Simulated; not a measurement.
**KCdCO3F (P-6m2): G0W0 levels on several kinds of atomic data**

How far do the atomic datasets move the G0W0 levels of KCdCO3F (P-6m2)?

Method: G0W0 on PBE, plane waves, several kinds of atomic data.

**1. Starting point**

Symmetry: P-6m2, No. 187, hexagonal system. The conventional cell has a = 5.132 Å, b = 5.132 Å, c = 4.432 Å, α = 90.00°, β = 90.00°, γ = 120.00°. Nearest to K lie 6 O at 2.78 Å and 3 F at 2.96 Å. Nearest to Cd lie 2 F at 2.22 Å and 6 O at 2.57 Å. C has 3 O at 1.29 Å nearest. Nearest to O lie 1 C at 1.29 Å and 2 Cd at 2.57 Å and 2 K at 2.78 Å. F has 2 Cd at 2.22 Å and 3 K at 2.96 Å nearest. Farther neighbours and most contacts between anions are not listed.

Geometry: measured cell, ions relaxed with PBE. The runs that relaxed it are not among those shown.

**2. PAW set soft_1 data**

Now the one-shot GW correction: screening in the RPA, then the self-energy of the levels asked for. This step takes PAW set soft_1 files.

This step: G0W0 on PBE, plane waves, PAW; PAW set soft_1.

Contents of input.yaml:

```yaml
crystal:
  lattice:
    - [5.1324, 0.0, 0.0]
    - [-2.5662, 4.4447887824, 0.0]
    - [0.0, 0.0, 4.4324]
  atoms:
    - { symbol: K, position: [0.0, 0.0, 0.0] }
    - { symbol: Cd, position: [0.6666666667, 0.3333333333, 0.5] }
    - { symbol: C, position: [0.3333333333, 0.6666666667, 0.5] }
    - { symbol: O, position: [0.1878970915, 0.3757941831, 0.5] }
    - { symbol: O, position: [0.1878970915, 0.8121029085, 0.5] }
    - { symbol: O, position: [0.6242058169, 0.8121029085, 0.5] }
    - { symbol: F, position: [0.6666666667, 0.3333333333, 0.0] }
kpoints:
  mp_grid: { grid: [3, 3, 3] }
hamiltonian:
  xc: pbe
  pseudopotentials: { kind: paw, paw: { folder: soft_1 } }
scf:
  occupations: { method: fixed }
gw:
  n_empty_bands: 421
  ecut_chi: 150.0
  qp_bands: [v6, c3]
  qp_kpoints: [[0, 0, 0]]
  screening: { model: contour_deformation }
```

Launch:

```
$ dft run input.yaml --threads 2 --pin off --max-ram 92160MiB --backend cuda --events-out ev --progress --plain --runs-dir out --devices 1 --max-vram 13GiB
```

Numbers of over 12 decimals in the logs are rounded to 6 here.

Log:

```text
GPUs: using 1 of 1 available (devices: 1).
Engine: dft, x86_64-unknown-linux-gnu
Pseudopotentials: kind: paw
Pseudopotential: K, paw, valence charge 9, recommended cutoff 420 eV (normal), soft_1/K.paw
Pseudopotential: Cd, paw, valence charge 20, recommended cutoff 420 eV (normal), soft_1/Cd.paw
Pseudopotential: C, paw, valence charge 4, recommended cutoff 420 eV (normal), soft_1/C.paw
Pseudopotential: O, paw, valence charge 6, recommended cutoff 420 eV (normal), soft_1/O.paw
Pseudopotential: F, paw, valence charge 7, recommended cutoff 420 eV (normal), soft_1/F.paw
Functional definition: PBE
  parameter kappa = 0.804
  parameter beta = 0.066725
  exchange = pbe_x(kappa = kappa, mu = beta*pi^2/3)
  correlation = pbe_c(beta = beta)
device memory: the entry about to start is reckoned to put 1.1 GiB on a device that reports 49.0 GiB free (of which the cap on the GPU budget leaves the run 13.0 GiB)
GPU FFT provider: cuFFT
GPU libraries: cuBLAS 13.8.2, cuFFT 12.4.0, cuSOLVER 12.3.4
Crystal: 7 atoms, lattice volume = 101.114 Å³
Basis set: ecut = 420 eV, 1977 PW (Γ)
Bands: 36, of which v1, the nominal top of the filled ones, is band 29 counted from 1 (28 counted from 0)
Symmetry: 12 space group operations
Space group: P-6m2 (ITA 187), of the structure as read, at distance tolerance 4.7e-5 Å
k-points: 6 of 27 (time reversal used)
Non-local potential: K, projectors of the file, l = 0: 3, l = 1: 2, l = 2: 2
Non-local potential: Cd, projectors of the file, l = 0: 3, l = 1: 2, l = 2: 2, l = 3: 1
Non-local potential: C, projectors of the file, l = 0: 2, l = 1: 2, l = 2: 1
Non-local potential: O, projectors of the file, l = 0: 2, l = 1: 2, l = 2: 1
Non-local potential: F, projectors of the file, l = 0: 2, l = 1: 2, l = 2: 1
PAW form: soft (Blöchl's): semilocal exchange-correlation on the pseudo side does not see the compensation charge
PAW one-centre angular grid: K, 110 points (default); XC on 64 Gauss nodes
PAW one-centre angular grid: Cd, 590 points (default); XC on 64 Gauss nodes
PAW one-centre angular grid: C, 110 points (default); XC on 64 Gauss nodes
PAW one-centre angular grid: O, 110 points (default); XC on 64 Gauss nodes
PAW one-centre angular grid: F, 110 points (default); XC on 64 Gauss nodes
Initial density: superposition of atomic densities (chi_scale 0.1, normalization cell, long waves kept (reshape's long-wave potential 0.01 eV rms))
Initial wavefunctions: pseudopotential atomic-orbital guess
GPU buffer pool allocated for 38880 grid points (all kernels)
GPU transforms: local potential and band sums: pruned to the plane-wave sphere, on 36×36×30
Functional: x = pbe(κ = 0.804, μ = 0.219515), c = pbe(β = 0.066725)
SCF iter   1: F=—  HF=-12562.616992 eV  |F-HF|=—  |Δ(HF+E_count)|=         —  Δρ=1.63e-1  dr2=2.53e1  ethr=3.10e-3  ⟨swp⟩=4.7  Hψ=747  notcnv=0  defer=24
preconditioner: auto → Resta (q_TF=auto, 2.487 Å⁻¹)  ε∞=3.7  [insulator: Δε(μ)=0.042 eV  Ē_g=15.594 eV  n_scr=26 (ndim 8)  ℏωp=25.6 eV  f_vac=0.079  ε∞_Penn≈3.7]
SCF iter   2: F=—  HF=-12557.048032 eV  |F-HF|=—  |Δ(HF+E_count)|=    5.57e0  Δρ=7.94e-2  dr2=4.00e0  ethr=3.10e-3  ⟨swp⟩=3.8  Hψ=553  notcnv=0  defer=26
SCF iter   3: F=—  HF=-12556.116086 eV  |F-HF|=—  |Δ(HF+E_count)|=   9.32e-1  Δρ=2.41e-2  dr2=6.87e-1  ethr=3.10e-3  ⟨swp⟩=2.0  Hψ=433  notcnv=0  defer=20
SCF iter   4: F=—  HF=-12555.931924 eV  |F-HF|=—  |Δ(HF+E_count)|=   1.84e-1  Δρ=7.32e-3  dr2=9.44e-2  ethr=1.18e-3  ⟨swp⟩=2.0  Hψ=397  notcnv=0  defer=29
SCF iter   5: F=—  HF=-12555.915810 eV  |F-HF|=—  |Δ(HF+E_count)|=   1.61e-2  Δρ=2.28e-3  dr2=8.30e-3  ethr=1.63e-4  ⟨swp⟩=2.2  Hψ=334  notcnv=0  defer=30
SCF iter   6: F=—  HF=-12555.919394 eV  |F-HF|=—  |Δ(HF+E_count)|=   3.58e-3  Δρ=1.34e-3  dr2=1.50e-3  ethr=1.43e-5  ⟨swp⟩=2.7  Hψ=392  notcnv=0  defer=30
SCF iter   7: F=—  HF=-12555.919719 eV  |F-HF|=—  |Δ(HF+E_count)|=   3.26e-4  Δρ=5.67e-4  dr2=2.76e-4  ethr=2.59e-6  ⟨swp⟩=2.0  Hψ=354  notcnv=0  defer=30
SCF iter   8: F=—  HF=-12555.919812 eV  |F-HF|=—  |Δ(HF+E_count)|=   9.22e-5  Δρ=1.40e-4  dr2=2.15e-5  ethr=4.76e-7  ⟨swp⟩=2.0  Hψ=354  notcnv=0  defer=30
SCF iter   9: F=—  HF=-12555.919840 eV  |F-HF|=—  |Δ(HF+E_count)|=   2.80e-5  Δρ=3.45e-5  dr2=2.08e-6  ethr=3.71e-8  ⟨swp⟩=2.0  Hψ=307  notcnv=0  defer=29
SCF iter  10: F=—  HF=-12555.919842 eV  |F-HF|=—  |Δ(HF+E_count)|=   2.32e-6  Δρ=1.04e-5  dr2=1.58e-7  ethr=3.58e-9  ⟨swp⟩=2.0  Hψ=312  notcnv=0  defer=30
SCF iter  11: F=-12555.919842 eV  HF=-12555.919842 eV  |F-HF|=3.19e-9  |Δ(HF+E_count)|=   4.94e-8  Δρ=4.04e-6  dr2=1.35e-8  ethr=1.72e-10  ⟨swp⟩=10.7  Hψ=1014  notcnv=0
SCF 1 converged in 11 iterations: F = -12555.919842 eV  dr2 = 1.35e-8
[...]
device memory: the entry about to start is reckoned to put 1.6 GiB on a device that reports 47.0 GiB free (of which the cap on the GPU budget leaves the run 13.0 GiB)
NSCF: frozen V_eff on 6 k-points
[...]
device memory: the entry about to start is reckoned to put 4.1 GiB on a device that reports 46.6 GiB free (of which the cap on the GPU budget leaves the run 13.0 GiB)
NSCF: frozen V_eff on 6 k-points
G₀W₀ screening: q 1/6
[... further progress lines ...]
device memory: the entry about to start is reckoned to put 0.5 GiB on a device that reports 46.3 GiB free (of which the cap on the GPU budget leaves the run 13.0 GiB)
NSCF: frozen V_eff on 1 k-points
device memory: the entry about to start is reckoned to put 0.5 GiB on a device that reports 46.3 GiB free (of which the cap on the GPU budget leaves the run 13.0 GiB)
NSCF: frozen V_eff on 1 k-points
device memory: the entry about to start is reckoned to put 0.5 GiB on a device that reports 46.3 GiB free (of which the cap on the GPU budget leaves the run 13.0 GiB)
NSCF: frozen V_eff on 1 k-points
device memory: the entry about to start is reckoned to put 0.5 GiB on a device that reports 46.3 GiB free (of which the cap on the GPU budget leaves the run 13.0 GiB)
NSCF: frozen V_eff on 1 k-points
SCF converged after 11 iterations
Free energy (F): -12555.919842 eV
Harris-Foulkes:  -12555.919842 eV  (|F-HF|=3.19e-9)
Internal energy: -12555.919842 eV  (E = F + TS)
E sigma→0 (E₀):  -12555.919842 eV
Fermi energy:    4.971703 eV
--- Per-component energies (eV) ---
  E_band       = -715.229577
  E_kinetic    = 1487.840492
  E_local      = -6573.595043  (includes V_loc(G=0)·N_el)
  E_nonlocal   = 404.228436
  E_hartree    = 2779.038621
  E_xc         = -629.107286
  E_vxc        = -789.782207  (∫ρ·V_xc dr)
  E_paw        = -5677.494614  (= ΣΔE_a)
  E_vpaw       = -802.003173  (= ΣTr[D̂ρ^β])
  E_aug_tail   = 0.003326  (compensation charges beyond the density's cutoff)
  E_ewald      = -4346.833774
  E_smearing   = -0.000000  (= −TS)
  E_closure    = 0.000000  (closes the sum)
  Σ components = -12555.919842   (vs F -12555.919842, Δ=0.00e0)
--- Band table (eV; the first three rows and the last of 6) ---
  k-point 0: bands = [... 25 lower, 3.2337, 3.5478, 3.5478, 4.9682, 6.8024, 10.8477, 11.3063, 13.8582, ... 3 higher]
  k-point 1: bands = [... 25 lower, 3.1354, 3.5968, 3.5968, 4.9717, 8.2594, 10.4161, 11.6103, 14.0682, ... 3 higher]
  k-point 2: bands = [... 25 lower, 3.1293, 3.5614, 3.5853, 4.8541, 8.3128, 10.8666, 11.3182, 13.7968, ... 3 higher]
  k-point 5: bands = [... 25 lower, 3.3080, 3.4531, 3.5926, 4.5427, 10.1169, 10.9815, 12.1998, 12.7048, ... 3 higher]
--- G₀W₀: contour deformation, 7 samples at zero and on the imaginary axis and 2 off it, 27 q-points, 421 empty bands' worth ---
  eigenvalues of the whole cell's RPA ε∞ on this k-mesh (on a slab, of 1 + 4πα/V) = 2.3343, 2.9378, 2.9378; static W/v taken at q = 0 is 0.367916
  bands read: the sum over 450 bands ends inside a degenerate multiplet in 1 slot, whose members it reads at an even weight; the widest, k=0: bands 450 to 451 (counted from 1) at 1/2 each
    ik  band        ε_KS         Σx   Σc(E_QP)       V_xc       Z   E_QP_lin       E_QP  E_QP is
     0    24      1.8260   -29.5144     6.0463   -21.7068  0.7391    -0.0113     0.0646  root
     0    25      3.2337   -26.8831     4.6353   -20.9736  0.7486     1.9162     1.9595  root
     0    26      3.2337   -26.8831     4.6353   -20.9736  0.7486     1.9162     1.9595  root
     0    27      3.5478   -25.2367     4.2814   -19.6656  0.7503     2.2231     2.2581  root
     0    28      3.5478   -25.2367     4.2814   -19.6656  0.7503     2.2231     2.2581  root
     0    29      4.9682   -27.0841     4.5714   -21.3157  0.7520     3.7440     3.7713  root
     0    30      6.8024    -8.6698    -3.8078   -13.3315  0.8404     7.6631     7.6564  root
     0    31     10.8477   -11.2606    -4.3726   -17.3202  0.7850    12.5843    12.5347  root
     0    32     11.3063    -4.0820    -3.7159    -8.4644  0.8547    11.9777    11.9728  root
```

It took 13 s on 1 × NVIDIA H100 80GB HBM3 (shared by 6 runs) with 2 threads of AMD EPYC 7R13 (Zen 3), shared host; peak memory 1.3 GiB; 18 s of CPU time.

Numbers from this step:

* bands summed: 450
* RPA ε∞ on this mesh (eigenvalues): 2.334, 2.938, 2.938
* plane waves in the screening matrix: 405
* q-points in the mesh: 27
* least direct G0W0 gap on the computed points: 3.885 eV

**3. Hard PAW data**

This step: G0W0 on PBE, plane waves, PAW.

Edit input.yaml of step 2 so:

```diff
@@ -17,3 +17,3 @@
   xc: pbe
-  pseudopotentials: { kind: paw, paw: { folder: soft_1 } }
+  pseudopotentials: { kind: paw, source: dft }
 scf:
```

Log:

```text
GPUs: using 1 of 1 available (devices: 1).
[...]
GPU FFT provider: cuFFT
GPU libraries: cuBLAS 13.8.2, cuFFT 12.4.0, cuSOLVER 12.3.4
Crystal: 7 atoms, lattice volume = 101.114 Å³
Basis set: ecut = 1050 eV, 7829 PW (Γ)
Bands: 36, of which v1, the nominal top of the filled ones, is band 29 counted from 1 (28 counted from 0)
[... 1 set-up line left out ...]
[...]
k-points: 6 of 27 (time reversal used)
[...]
GPU buffer pool allocated for 221184 grid points (all kernels)
[...]
SCF iter   1: F=—  HF=-12564.201402 eV  |F-HF|=—  |Δ(HF+E_count)|=         —  Δρ=1.70e-1  dr2=2.63e1  ethr=3.10e-3  ⟨swp⟩=4.8  Hψ=862  notcnv=0  defer=29
[...]
SCF iter  11: F=-12557.094136 eV  HF=-12557.094136 eV  |F-HF|=2.05e-9  |Δ(HF+E_count)|=   3.43e-8  Δρ=5.65e-6  dr2=2.28e-8  ethr=1.72e-10  ⟨swp⟩=11.8  Hψ=1008  notcnv=0
SCF 1 converged in 11 iterations: F = -12557.094136 eV  dr2 = 2.28e-8
[...]
NSCF: frozen V_eff on 6 k-points
[...]
G₀W₀ screening: q 1/6
[... further progress lines ...]
[...]
SCF converged after 11 iterations
Free energy (F): -12557.094136 eV
[...]
Internal energy: -12557.094136 eV  (E = F + TS)
E sigma→0 (E₀):  -12557.094136 eV
Fermi energy:    4.956102 eV
[...]
--- Band table (eV; the first three rows and the last of 6) ---
  k-point 0: bands = [... 25 lower, 3.2068, 3.5245, 3.5245, 4.9526, 6.7797, 10.8313, 11.2828, 13.8375, ... 3 higher]
  k-point 1: bands = [... 25 lower, 3.1084, 3.5737, 3.5737, 4.9561, 8.2372, 10.3973, 11.5880, 14.0483, ... 3 higher]
  k-point 2: bands = [... 25 lower, 3.1027, 3.5384, 3.5620, 4.8372, 8.2895, 10.8504, 11.2971, 13.7755, ... 3 higher]
  k-point 5: bands = [... 25 lower, 3.2822, 3.4300, 3.5690, 4.5258, 10.0936, 10.9655, 12.1843, 12.6808, ... 3 higher]
[...]
0    24      1.8040   -29.5122     6.0187   -21.7028  0.7391    -0.0674     0.0133  root
     0    25      3.2068   -26.8848     4.6049   -20.9744  0.7482     1.8551     1.9013  root
     0    26      3.2068   -26.8848     4.6049   -20.9744  0.7482     1.8551     1.9013  root
     0    27      3.5245   -25.2326     4.2496   -19.6589  0.7503     2.1634     2.2005  root
     0    28      3.5245   -25.2326     4.2496   -19.6589  0.7503     2.1634     2.2005  root
     0    29      4.9526   -27.0774     4.5328   -21.3067  0.7520     3.6852     3.7146  root
     0    30      6.7797    -8.6498    -3.8318   -13.3110  0.8405     7.6154     7.6091  root
     0    31     10.8313   -11.2430    -4.3922   -17.2935  0.7852    12.5370    12.4896  root
     0    32     11.2828    -4.0736    -3.7320    -8.4557  0.8548    11.9375    11.9329  root
```

Wall time 31 s (1 × NVIDIA H100 80GB HBM3 (shared by 6 runs) with 2 threads); peak memory 1.7 GiB.

Numbers from this step:

```
bands summed                                 : 450
RPA ε∞ on this mesh (eigenvalues)            : 2.335, 2.937, 2.937
plane waves in the screening matrix          : 405
q-points in the mesh                         : 27
least direct G0W0 gap on the computed points : 3.895 eV
```

**4. Norm-conserving data**

This step: G0W0 on PBE, plane waves, norm-conserving pseudopotentials.

Edit input.yaml of step 3 so:

```diff
@@ -17,3 +17,3 @@
   xc: pbe
-  pseudopotentials: { kind: paw, source: dft }
+  pseudopotentials: { kind: nc }
 scf:
```

Log:

```text
GPUs: using 1 of 1 available (devices: 1).
[...]
GPU FFT provider: cuFFT
GPU libraries: cuBLAS 13.8.2, cuFFT 12.4.0, cuSOLVER 12.3.4
Crystal: 7 atoms, lattice volume = 101.114 Å³
Basis set: ecut = 1320 eV, 11079 PW (Γ)
Bands: 36, of which v1, the nominal top of the filled ones, is band 29 counted from 1 (28 counted from 0)
[... 1 set-up line left out ...]
[...]
k-points: 6 of 27 (time reversal used)
[...]
0    27      3.6132   -25.2495     4.2587   -19.6669  0.7504     2.2523     2.2892  root
     0    28      3.6132   -25.2495     4.2587   -19.6669  0.7504     2.2523     2.2892  root
     0    29      5.0458   -27.0910     4.5415   -21.3115  0.7522     3.7786     3.8078  root
     0    30      6.8811    -8.6425    -3.8316   -13.3112  0.8406     7.7246     7.7182  root
     0    31     10.9132   -11.2511    -4.3853   -17.2974  0.7852    12.6215    12.5742  root
     0    32     11.3729    -4.0739    -3.7303    -8.4617  0.8548    12.0351    12.0303  root
[key lines of the parts left out:]
SCF converged after 11 iterations
Free energy (F): -7778.588510 eV
Fermi energy:    5.049340 eV
```

Wall time 33 s (1 × NVIDIA H100 80GB HBM3 (shared by 6 runs) with 2 threads); peak memory 1.8 GiB.

This step gave:

```
bands summed                                 : 450
RPA ε∞ on this mesh (eigenvalues)            : 2.332, 2.933, 2.933
plane waves in the screening matrix          : 405
least direct G0W0 gap on the computed points : 3.910 eV
```

**5. All-electron data**

This step: G0W0 on PBE, plane waves, all-electron datasets made for the crystal.

Edit input.yaml of step 4 so:

```diff
@@ -17,3 +17,3 @@
   xc: pbe
-  pseudopotentials: { kind: nc }
+  pseudopotentials: { kind: all_electron }
 scf:
```

Log:

```text
GPUs: using 1 of 1 available (devices: 1).
[...]
GPU FFT provider: cuFFT
GPU libraries: cuBLAS 13.8.2, cuFFT 12.4.0, cuSOLVER 12.3.4
Crystal: 7 atoms, lattice volume = 101.114 Å³
Basis set: ecut = 2805 eV, 34119 PW (Γ), exchange–correlation on 180×180×160 points (8 copies of the dense FFT grid, shifted against one another)
Bands: 64, of which v1, the nominal top of the filled ones, is band 53 counted from 1 (52 counted from 0)
[...]
0    51      5.1411   -25.2289     4.2489   -19.6555  0.7503     3.7798     3.8166  root
     0    52      5.1411   -25.2289     4.2489   -19.6555  0.7503     3.7798     3.8166  root
     0    53      6.5693   -27.0730     4.5321   -21.3031  0.7521     5.3025     5.3316  root
     0    54      8.3953    -8.6576    -3.8305   -13.3200  0.8405     9.2336     9.2273  root
     0    55     12.4449   -11.2372    -4.3987   -17.2884  0.7853    14.1432    14.0974  root
     0    56     12.8983    -4.0750    -3.7289    -8.4561  0.8548    13.5552    13.5505  root
[key lines of the parts left out:]
SCF converged after 11 iterations
Free energy (F): -178522.829508 eV
Fermi energy:    6.572789 eV
```

Elapsed: 52 s, on 1 × NVIDIA H100 80GB HBM3 (shared by 6 runs) with 2 threads; peak memory 4.4 GiB; 79 s of CPU time.

Numbers from this step:

```
bands summed                                 : 474
RPA ε∞ on this mesh (eigenvalues)            : 2.335, 2.937, 2.937
plane waves in the screening matrix          : 405
least direct G0W0 gap on the computed points : 3.896 eV
```

**6. The levels at Γ**

PBE levels at Γ, in eV from the top filled level at Γ, which need not be the valence top:

```csv
band,PAW set soft_1,hard PAW,norm-conserving,all-electron
v6,-3.142,-3.149,-3.133,-3.150
v5,-1.735,-1.746,-1.746,-1.747
v4,-1.735,-1.746,-1.746,-1.747
v3,-1.420,-1.428,-1.433,-1.428
v2,-1.420,-1.428,-1.433,-1.428
v1,0.000,0.000,0.000,0.000
c1,1.834,1.827,1.835,1.826
c2,5.879,5.879,5.867,5.876
c3,6.338,6.330,6.327,6.329
```

G0W0 levels at Γ, in eV from the top filled level at Γ, which need not be the valence top:

```csv
band,PAW set soft_1,hard PAW,norm-conserving,all-electron
v6,-3.707,-3.701,-3.678,-3.700
v5,-1.812,-1.813,-1.815,-1.813
v4,-1.812,-1.813,-1.815,-1.813
v3,-1.513,-1.514,-1.519,-1.515
v2,-1.513,-1.514,-1.519,-1.515
v1,0.000,0.000,0.000,0.000
c1,3.885,3.894,3.910,3.896
c2,8.763,8.775,8.766,8.766
c3,8.201,8.218,8.223,8.219
```

Times are wall times on 1 × NVIDIA H100 80GB HBM3 (shared by 6 runs) with 2 threads of AMD EPYC 7R13 (Zen 3), shared host, good to a factor of about two.

```csv
data,cutoff (eV),plane waves,electrons,time,host memory (GiB)
PAW set soft_1,420,1977,58.0,13 s,1.3
hard PAW,1050,7829,58.0,31 s,1.7
norm-conserving,1320,11079,58.0,33 s,1.8
all-electron,2805,34119,106.0,52 s,4.4
```

**7. What came out**

| Property | Result |
| --- | --- |
| PAW set soft_1 | direct gap at Γ 3.89 eV (start 1.83 eV) |
| hard PAW | direct gap at Γ 3.89 eV (start 1.83 eV) |
| norm-conserving | direct gap at Γ 3.91 eV (start 1.84 eV) |
| all-electron | direct gap at Γ 3.90 eV (start 1.83 eV) |
| settings | 3×3×3 mesh, 421 empty bands, screening to 150 eV |

What this shows: Against the all-electron run, the direct G0W0 gap at Γ differs by −0.01 eV (PAW set soft_1), −0.001 eV (hard PAW) and +0.01 eV (norm-conserving), and the starting gap by +0.01, +0.001 and +0.01 eV. The largest difference in any level is +0.02 eV, for v6 on norm-conserving data. All runs share mesh, empty bands and screening cutoff, which are modest; harder data converge more slowly in bands, so part of the differences is basis error. A d shell, filled or nearly so, lies near the gap. One-shot GW converges very slowly in bands there, not always from below, and on a semilocal start the gap tends to come out low; starts rich in exact exchange can overshoot instead. The many-body steps are scalar-relativistic: spin-orbit coupling is not in them.

[Paths, hosts, dates, memory and timing lines, banners, echoed tables and standing remarks are left out of the program output.]

[Logs are printed without paths, hosts, clocks, repeated set-up lines and the standing remarks that a program may print on its own settings, such as how far it seeks lower states.]

[Runs of the session that timed out or met a known fault of the program may be left out.]

[Cells called generated may have been cut or substituted from an entry of the Crystallography Open Database or the Materials Project.]

[Hosts, paths, dates, database ids (printed as entryN), source tags and the programs' standing remarks are cut or masked in the printed files.]
